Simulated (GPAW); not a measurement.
# Bands by layer and vacuum level of trilayer T-ZrS2, part 2 of 4

How far below the vacuum do the levels of trilayer T-ZrS2 lie, and where along the normal do they sit?

GPAW 26.7.0; DFT, PBEsol, PAW datasets of GPAW, plane waves, scalar-relativistic.

So far, gap on the k-mesh (eV): step 2 (the crystal that the slab is cut from) 0.727.

### 3. Relaxing the atoms

System of this step: ZrS2. The cell holds 9 atoms: 6 S and 3 Zr. Its edges and angles: a = 3.630 Å, b = 3.630 Å, c = 29.616 Å, α = 90.0°, β = 90.0°, γ = 120.0°. It derives from ZrS2. How the cell was made: sheets cut from a layered crystal; 3 sheets. Regions: L1, 1 atom (1 S); L2, 1 atom (1 Zr); L3, 1 atom (1 S); mid, 1 atom (1 Zr); rest, 5 atoms (4 S and 1 Zr). Vacuum lies along c.

The cut or typed positions aren't at rest, and spectra shift with geometry, so the relaxation comes first.

run.py reads:

```python
import json
import numpy as np
from ase import Atoms
from ase.parallel import paropen
from gpaw import GPAW, PW, FermiDirac, Mixer, MixerDif, setup_paths
from ase.constraints import FixAtoms
from ase.optimize import BFGS

setup_paths.insert(0, '.')
atoms = Atoms(['S', 'Zr', 'S', 'S', 'Zr', 'S', 'S', 'Zr', 'S'],
              cell=[[3.629999, 0.0, 0.0], [-1.815, 3.143671, 0.0], [0.0, 0.0, 29.61564]],
              scaled_positions=[[0.333333, 0.666667, 0.746755], [0.0, 0.0, 0.697531], [0.666667, 0.333333, 0.648306], [0.333333, 0.666667, 0.549225], [0.0, 0.0, 0.5], [0.666667, 0.333333, 0.450775], [0.333333, 0.666667, 0.351694], [0.0, 0.0, 0.302469], [0.666667, 0.333333, 0.253245]],
              pbc=(True, True, True))
params = dict(mode=PW(420),
              xc='PBEsol',
              kpts={'size': (6, 6, 1), 'gamma': True},
              occupations=FermiDirac(0.02),
              nbands=-9,
              maxiter=200,
              txt='gs.txt',
              mixer=Mixer(0.05, 8, 80))
atoms.calc = calc = GPAW(**params)
opt = BFGS(atoms, trajectory='relax.traj', logfile='relax.log')
done = opt.run(fmax=0.03, steps=45)
atoms.get_potential_energy()
ef = calc.get_fermi_level()
nk, ns = len(calc.get_ibz_k_points()), calc.get_number_of_spins()
out = dict(free=atoms.get_potential_energy(force_consistent=True), ef=ef, nel=calc.get_number_of_electrons(), cell=atoms.cell[:], frac=atoms.get_scaled_positions(wrap=False),
           eig=[[calc.get_eigenvalues(k, s) for k in range(nk)] for s in range(ns)], forces=atoms.get_forces(apply_constraint=False), done=bool(done))
out['v'] = calc.get_electrostatic_potential().mean(axis=(0, 1))
with paropen('out.json', 'w') as f:
    json.dump(out, f, default=lambda a: a.tolist())
```

Started as:

```
gpaw-setup -f PBEsol S > setup.log
gpaw-setup -f PBEsol Zr > setup.log
OMP_NUM_THREADS=1 mpirun -n 4 gpaw python run.py > run.log
```

Numbers of over 12 decimals in the logs are rounded to 6 here.

What it wrote:

```text
__  _  _
 | _ |_)|_||  |
 |__||  | ||/\| - 26.7.0

units:  Angstrom and eV
cores:  4
OpenMP: True

Versions:

Paths:

Git-hashes:

OMP_NUM_THREADS: 1

Environment variables:
  GPAW_CPUPY:          False
  GPAW_DEBUG:          False
  GPAW_MPI_BACKEND:    cgpaw
  GPAW_MPI_OPTIONS:    None
  GPAW_NO_C_EXTENSION: False
  GPAW_NO_GPU_MPI:     False
  GPAW_TRACE:          False
  GPAW_USE_GPUS:       False

Input parameters:
  mode=PW(ecut=420.0),
  kpts=MonkhorstPack(size=(6, 6, 1), gamma=True),
  maxiter=200,
  mixer=Pulay(name='pulay', nmaxold=8, beta=0.05, weight=80, sigma=0.015, g_ss=None),
  nbands=-9,
  occupations=Occupations(name='fermi-dirac', width=0.02, fixmagmom=False),
  xc=XC(name='PBEsol')

Diagonalizing LCAO Hamiltonian
Converting LCAO to pw mode

         S

       Zr
            S

         S

       Zr
            S

         S

       Zr

            S

Atoms  # Å, Bohr magnetons
|   | symbol |         x |        y |         z |    initial magnetic moments |
|---|--------|-----------|----------|-----------|-----------------------------|
| 0 |      S | -0.000002 | 2.095782 | 22.115627 | ( 0.0000,  0.0000,  0.0000) |
| 1 |     Zr |  0.000000 | 0.000000 | 20.657827 | ( 0.0000,  0.0000,  0.0000) |
| 2 |      S |  1.815001 | 1.047889 | 19.199997 | ( 0.0000,  0.0000,  0.0000) |
| 3 |      S | -0.000002 | 2.095782 | 16.265650 | ( 0.0000,  0.0000,  0.0000) |
| 4 |     Zr |  0.000000 | 0.000000 | 14.807820 | ( 0.0000,  0.0000,  0.0000) |
| 5 |      S |  1.815001 | 1.047889 | 13.349990 | ( 0.0000,  0.0000,  0.0000) |
| 6 |      S | -0.000002 | 2.095782 | 10.415643 | ( 0.0000,  0.0000,  0.0000) |
| 7 |     Zr |  0.000000 | 0.000000 |  8.957813 | ( 0.0000,  0.0000,  0.0000) |
| 8 |      S |  1.815001 | 1.047889 |  7.500013 | ( 0.0000,  0.0000,  0.0000) |

Unit cell  # Å
| periodic |         x |        y |         z |   lengths |     angles |
|----------|-----------|----------|-----------|-----------|------------|
|      yes |  3.629999 | 0.000000 |  0.000000 |  3.629999 |  90.000000 |
|      yes | -1.815000 | 3.143671 |  0.000000 |  3.629999 |  90.000000 |
|      yes |  0.000000 | 0.000000 | 29.615640 | 29.615640 | 120.000010 |

Number of symmetries: 2
Symmetry operations  # r_c * U_cc + t_c -> r_c
|   | kind |            matrix            |
|---|------|------------------------------|
| 0 |  E   |  1, 0, 0,  0, 1, 0,  0, 0, 1 |
| 1 |  i   | -1, 0, 0,  0,-1, 0,  0, 0,-1 |

BZ-sampling:
  Number of BZ points: 36
  Number of IBZ points: 20

  Monkhorst-Pack size: [6, 6, 1]
  Monkhorst-Pack shift: [0.083333, 0.083333, 0.0]

K-points  # in reciprocal-cell coordinates
|     |                                coordinates |     weight |
|-----|--------------------------------------------|------------|
|   0 | (  0.00000000,   0.00000000,   0.00000000) | 0.02777778 |
|   1 | (  0.00000000,   0.16666667,   0.00000000) | 0.05555556 |
|   2 | (  0.00000000,   0.33333333,   0.00000000) | 0.05555556 |
|   3 | (  0.00000000,   0.50000000,   0.00000000) | 0.02777778 |
|   4 | (  0.16666667,  -0.33333333,   0.00000000) | 0.05555556 |
|   5 | (  0.16666667,  -0.16666667,   0.00000000) | 0.05555556 |
|   6 | (  0.16666667,   0.00000000,   0.00000000) | 0.05555556 |
|   7 | (  0.16666667,   0.16666667,   0.00000000) | 0.05555556 |
|   8 | (  0.16666667,   0.33333333,   0.00000000) | 0.05555556 |
|   9 | (  0.16666667,   0.50000000,   0.00000000) | 0.05555556 |
| ... |                                            |            |
|  19 | (  0.50000000,   0.50000000,   0.00000000) | 0.02777778 |

Plane wave coefficients: 6702
Cutoff: 420.0 eV

Spin-components: 1 (collinear spins)
Bands:           45
Projectors:      48
Spin-degeneracy: 2
Datatype:        complex128

  Storage: CPU
  Wave functions: 93_700_800 bytes (23_425_200 per core)
  Projectors: 60_384_960 bytes (15_096_240 per core)

Parallelization:
  kpt:    4
  domain: 1
  band:   1

Density:
  Valence electrons: 72.0
  Components: 1
  Grid points: [ 18  18 140]
  Charge: 0.0  # |e|

Potential:
  Grid points: [ 18  18 140]

species:
  S:
    name:    Sulfur
    Z:       16.0
    valence: 6
    core:    10
    charge:  0.0  # [|e|]
    compensation charges:
      type: gauss
      rc: 0.24  # [Å]
      lmax: 2
    cutoffs:
      filter: 1.77  # [Å]
      core: 1.66  # [Å]
    projectors
    | kind |    occ | energy [eV] | rcut [Å] |
    |------|--------|-------------|----------|
    |   3s |  2.000 |     -17.192 |    0.974 |
    |   3p |  4.000 |      -6.978 |    0.979 |
    |    s |        |      10.020 |    0.974 |
    |    p |        |      20.234 |    0.979 |
    |    d |        |       0.000 |    0.900 |

    Using partial waves for S as LCAO basis

  Zr:
    name:    Zirconium
    Z:       40.0
    valence: 12
    core:    28
    charge:  0.0  # [|e|]
    compensation charges:
      type: gauss
      rc: 0.40  # [Å]
      lmax: 2
    cutoffs:
      filter: 2.39  # [Å]
      core: 1.59  # [Å]
    projectors
    | kind |    occ | energy [eV] | rcut [Å] |
    |------|--------|-------------|----------|
    |   4s |  2.000 |     -54.429 |    1.323 |
    |   5s |  2.000 |      -4.463 |    1.323 |
    |   4p |  6.000 |     -32.434 |    1.334 |
    |   5p |  0.000 |      -1.454 |    1.334 |
    |   4d |  2.000 |      -3.613 |    1.244 |
    |    d |        |      23.598 |    1.244 |

    Using partial waves for Zr as LCAO basis

Reference energy: -358554.748620  # eV

eigensolver:
  PPCG
  Converge bands: occupied
  niter=2

density mixing:
  Pulay-Mixer
  Linear mixing parameters: 0.05
  Old densities: 8
  Fourier metric: weight=80, sigma=0.015

occupation numbers:
  Fermi-Dirac:
    width: 0.0200  # eV

poisson solver:
  ecut: 3360.0  # eV

xc functional:
  name: PBEsol with 2 nearest neighbor stencil

Initialization done in: 3.135 s

convergence criteria:
- Maximum [total energy] change in last 3 cyles: 0.0005 eV / valence electron
- Maximum integral of absolute [dens]ity change: 0.0001 electrons / valence electron
- Maximum integral of absolute [eigenst]ate change: 4e-08 eV^2 / valence electron
maximum number of iterations: 200

SCF iterations
|iter     |     time |      energy | eigst |  dens |
|---------|----------|-------------|-------|-------|
|iter:   1|       0s |  -65.902728 | +0.52 |       |
|iter:   2|       2s |  -65.622196 | -0.74 | -1.04 |
|iter:   3|       4s |  -64.547532 | -1.10 | -1.10 |
|iter:   4|       6s |  -64.064664 | -0.94 | -1.27 |
|iter:   5|       8s |  -64.013010 | -1.37 | -1.50 |
|iter:   6|      10s |  -64.136749 | -1.31 | -1.65 |
|iter:   7|      12s |  -63.999900 | -1.61 | -1.76 |
[...]
Force computation time: 0.350  # s

         S

       Zr
            S

         S

       Zr
            S

         S

       Zr

            S

Atoms  # Å, Bohr magnetons
|   | symbol |         x |         y |         z |    initial magnetic moments |
|---|--------|-----------|-----------|-----------|-----------------------------|
| 0 |      S | -0.000001 |  2.095783 | 22.101291 | ( 0.0000,  0.0000,  0.0000) |
| 1 |     Zr | -0.000000 | -0.000000 | 20.660501 | ( 0.0000,  0.0000,  0.0000) |
| 2 |      S |  1.814999 |  1.047888 | 19.212799 | ( 0.0000,  0.0000,  0.0000) |
| 3 |      S | -0.000001 |  2.095783 | 16.253512 | ( 0.0000,  0.0000,  0.0000) |
| 4 |     Zr |  0.000000 |  0.000000 | 14.807820 | ( 0.0000,  0.0000,  0.0000) |
| 5 |      S |  1.815000 |  1.047888 | 13.362128 | ( 0.0000,  0.0000,  0.0000) |
| 6 |      S | -0.000000 |  2.095783 | 10.402841 | ( 0.0000,  0.0000,  0.0000) |
| 7 |     Zr |  0.000000 |  0.000000 |  8.955139 | ( 0.0000,  0.0000,  0.0000) |
| 8 |      S |  1.815000 |  1.047888 |  7.514349 | ( 0.0000,  0.0000,  0.0000) |

Unit cell  # Å
| periodic |         x |        y |         z |   lengths |     angles |
|----------|-----------|----------|-----------|-----------|------------|
|      yes |  3.629999 | 0.000000 |  0.000000 |  3.629999 |  90.000000 |
|      yes | -1.815000 | 3.143671 |  0.000000 |  3.629999 |  90.000000 |
|      yes |  0.000000 | 0.000000 | 29.615640 | 29.615640 | 120.000010 |

Initialization done in: 0.473 s

convergence criteria:
- Maximum [total energy] change in last 3 cyles: 0.0005 eV / valence electron
- Maximum integral of absolute [dens]ity change: 0.0001 electrons / valence electron
- Maximum integral of absolute [eigenst]ate change: 4e-08 eV^2 / valence electron
maximum number of iterations: 200

SCF iterations
|iter     |     time |      energy | eigst |  dens |
|---------|----------|-------------|-------|-------|
|iter:   1|      62s |  -64.056305 | -1.86 |       |
|iter:   2|      64s |  -64.022151 | -2.87 | -2.22 |
|iter:   3|      66s |  -64.002823 | -2.41 | -2.41 |
|iter:   4|      68s |  -64.001378c| -3.29 | -2.66 |
[...]
|iter:  20|     100s |  -63.993019c| -6.24 | -4.06c|
|iter:  21|     102s |  -63.993019c| -7.19 | -4.19c|
|iter:  22|     104s |  -63.993019c| -7.02 | -4.24c|
|iter:  23|     106s |  -63.993018c| -6.94 | -4.37c|
|iter:  24|     108s |  -63.993019c| -6.79 | -4.38c|
|iter:  25|     110s |  -63.993018c| -7.50c| -4.58c|

Converged in 25 steps
SCF loop duration: 49.567 s (1.983 s/step)
Energy contributions relative to reference atoms: (reference = -358554.748620)

Energy contributions:
  Kinetic:          57.314999
  Coulomb:         -66.443757
  Zero:              0.809758
  External:          0.000000
  Xc:              -55.674018
  Entropy:          -0.000000
  Spinorbit:         0.000000
  ----------------------------
  Free energy:     -63.993018
  Extrapolated:    -63.993018

dipole moment: (-6.631686, -11.486419, 0.002071)  # |e|*Ang

Fermi level: 0.959
Eigenvalues  # (at kpt = [0.000, 0.000, 0.000])
| band index |      eig [eV] | occ [0-2] |
|------------|---------------|-----------|
[...]
|        ... |               |           |
[...]
Gap: 0.922 eV
Transition (v -> c):
  (s=0, k=0, n=35, [0.00, 0.00, 0.00]) -> (s=0, k=19, n=36, [0.50, 0.50, 0.00])
Direct/indirect transitions are different
Direct gap: 1.563 eV
Transition at: (s=0, k=0, n=35, [0.00, 0.00, 0.00])

Forces  # eV/Ang
|        x |        y |        z |
|----------|----------|----------|
[...]
Force computation time: 0.349  # s

         S

       Zr
            S

         S

       Zr
            S

         S

       Zr

            S

Atoms  # Å, Bohr magnetons
|   | symbol |         x |         y |         z |    initial magnetic moments |
|---|--------|-----------|-----------|-----------|-----------------------------|
| 0 |      S | -0.000001 |  2.095783 | 22.104647 | ( 0.0000,  0.0000,  0.0000) |
| 1 |     Zr | -0.000000 |  0.000000 | 20.659662 | ( 0.0000,  0.0000,  0.0000) |
| 2 |      S |  1.815000 |  1.047889 | 19.210174 | ( 0.0000,  0.0000,  0.0000) |
| 3 |      S | -0.000001 |  2.095783 | 16.256173 | ( 0.0000,  0.0000,  0.0000) |
| 4 |     Zr |  0.000000 |  0.000000 | 14.807820 | ( 0.0000,  0.0000,  0.0000) |
| 5 |      S |  1.815000 |  1.047888 | 13.359467 | ( 0.0000,  0.0000,  0.0000) |
| 6 |      S | -0.000001 |  2.095782 | 10.405466 | ( 0.0000,  0.0000,  0.0000) |
| 7 |     Zr |  0.000000 | -0.000000 |  8.955978 | ( 0.0000,  0.0000,  0.0000) |
| 8 |      S |  1.815000 |  1.047888 |  7.510993 | ( 0.0000,  0.0000,  0.0000) |

Unit cell  # Å
| periodic |         x |        y |         z |   lengths |     angles |
|----------|-----------|----------|-----------|-----------|------------|
|      yes |  3.629999 | 0.000000 |  0.000000 |  3.629999 |  90.000000 |
|      yes | -1.815000 | 3.143671 |  0.000000 |  3.629999 |  90.000000 |
|      yes |  0.000000 | 0.000000 | 29.615640 | 29.615640 | 120.000010 |

Initialization done in: 0.474 s

convergence criteria:
- Maximum [total energy] change in last 3 cyles: 0.0005 eV / valence electron
- Maximum integral of absolute [dens]ity change: 0.0001 electrons / valence electron
- Maximum integral of absolute [eigenst]ate change: 4e-08 eV^2 / valence electron
maximum number of iterations: 200

SCF iterations
|iter     |     time |      energy | eigst |  dens |
|---------|----------|-------------|-------|-------|
|iter:   1|     112s |  -63.997069c| -3.09 |       |
|iter:   2|     114s |  -63.995124c| -4.11 | -2.83 |
|iter:   3|     116s |  -63.993976c| -3.62 | -3.01 |
|iter:   4|     118s |  -63.994015c| -4.19 | -3.26 |
|iter:   5|     120s |  -63.993459c| -4.34 | -3.30 |
|iter:   6|     122s |  -63.993398c| -5.11 | -3.61 |
|iter:   7|     125s |  -63.993379c| -5.40 | -3.82 |
|iter:   8|     127s |  -63.993387c| -5.38 | -3.70 |
|iter:   9|     129s |  -63.993357c| -5.33 | -3.79 |
|iter:  10|     131s |  -63.993356c| -6.12 | -4.26c|
|iter:  11|     133s |  -63.993356c| -6.95 | -4.50c|
|iter:  12|     135s |  -63.993356c| -7.21 | -4.67c|
|iter:  13|     137s |  -63.993356c| -7.80c| -4.93c|

Converged in 13 steps
SCF loop duration: 26.133 s (2.010 s/step)
Energy contributions relative to reference atoms: (reference = -358554.748620)

Energy contributions:
  Kinetic:          56.535626
  Coulomb:         -65.814888
  Zero:              0.811219
  External:          0.000000
  Xc:              -55.525312
  Entropy:          -0.000000
  Spinorbit:         0.000000
  ----------------------------
  Free energy:     -63.993356
  Extrapolated:    -63.993356

dipole moment: (-6.631870, -11.486738, 0.000225)  # |e|*Ang

Fermi level: 0.899
Eigenvalues  # (at kpt = [0.000, 0.000, 0.000])
| band index |      eig [eV] | occ [0-2] |
|------------|---------------|-----------|
[...]
|        ... |               |           |
[...]
|         37 |         2.036 |     0.000 |
|         38 |         2.049 |     0.000 |
|         39 |         2.049 |     0.000 |
|         40 |         2.064 |     0.000 |
|         41 |         2.064 |     0.000 |
|         42 |         2.877 |     0.000 |
|         43 |         3.049 |     0.000 |
|         44 |         3.192 |     0.000 |

Gap: 0.913 eV
Transition (v -> c):
  (s=0, k=0, n=35, [0.00, 0.00, 0.00]) -> (s=0, k=19, n=36, [0.50, 0.50, 0.00])
Direct/indirect transitions are different
Direct gap: 1.562 eV
Transition at: (s=0, k=0, n=35, [0.00, 0.00, 0.00])

Forces  # eV/Ang
|        x |        y |        z |
|----------|----------|----------|
[...]
|  0.00001 |  0.00001 | -0.00993 |  # Zr   1
| -0.00001 |  0.00002 |  0.00758 |  # S    2
|  0.00000 |  0.00000 | -0.00231 |  # S    3
|  0.00000 |  0.00000 |  0.00000 |  # Zr   4
| -0.00000 | -0.00000 |  0.00231 |  # S    5
|  0.00001 | -0.00002 | -0.00758 |  # S    6
| -0.00001 | -0.00001 |  0.00993 |  # Zr   7
|  0.00001 |  0.00000 | -0.01067 |  # S    8

Force computation time: 0.346  # s
```

Elapsed: 2.4 min, on 4 MPI ranks of Intel Xeon Platinum 8488C (Sapphire Rapids), shared host.

Step by step:

```
step  energy less that of the first step (eV)  largest force (eV/Å)
   1                                   0.0000                0.1238
   2                                  -0.0011                0.1105
   3                                  -0.0033                0.0538
   4                                  -0.0037                0.0107
```

The atoms that moved most (Å):

```
atom     dx     dy      dz  length
  S9  0.000  0.000   0.011   0.011
  S1  0.000  0.000  -0.011   0.011
  S7  0.000  0.000  -0.010   0.010
  S3  0.000  0.000   0.010   0.010
  S6  0.000  0.000   0.009   0.009
  S4  0.000  0.000  -0.009   0.009
```

The relaxed structure:

```cif
data_structure
_symmetry_space_group_name_H-M 'P 1'
_symmetry_Int_Tables_number 1
_cell_length_a 3.6300
_cell_length_b 3.6300
_cell_length_c 29.6156
_cell_angle_alpha 90.000
_cell_angle_beta 90.000
_cell_angle_gamma 120.000
_cell_volume 337.96
loop_
_atom_site_label
_atom_site_type_symbol
_atom_site_fract_x
_atom_site_fract_y
_atom_site_fract_z
_atom_site_occupancy
S1 S 0.33333 0.66667 0.74638 1
Zr2 Zr 0.00000 0.00000 0.69759 1
S3 S 0.66667 0.33333 0.64865 1
S4 S 0.33333 0.66667 0.54890 1
Zr5 Zr 0.00000 0.00000 0.50000 1
S6 S 0.66667 0.33333 0.45110 1
S7 S 0.33333 0.66667 0.35135 1
Zr8 Zr 0.00000 0.00000 0.30241 1
S9 S 0.66667 0.33333 0.25362 1
```

Numbers from this step:

- free energy: -63.9934 eV
- Fermi energy: 0.8990 eV
- gap on the k-mesh: 0.9127 eV
- ionisation potential, upper face: 6.343 eV
- upper vacuum level less the lowest empty level (Kohn–Sham affinity): 5.431 eV
- ionisation potential, lower face: 6.343 eV

The relaxation ends 0.4 meV an atom lower, with a reported largest force of 0.011 eV/Å.

(Continued in part 3 of 4.)

[Logs are printed without paths, hosts, clocks, repeated set-up lines and the standing remarks that a program may print on its own settings, such as how far it seeks lower states.]

[Hosts, paths, dates, database ids (printed as entryN), source tags and the programs' standing remarks are cut or masked in the printed files.]

[Maps of the electrostatic potential energy from the unnamed code leave out the sawtooth potential of an applied field or a dipole correction, so their vacuum need not be flat; work functions include it.]
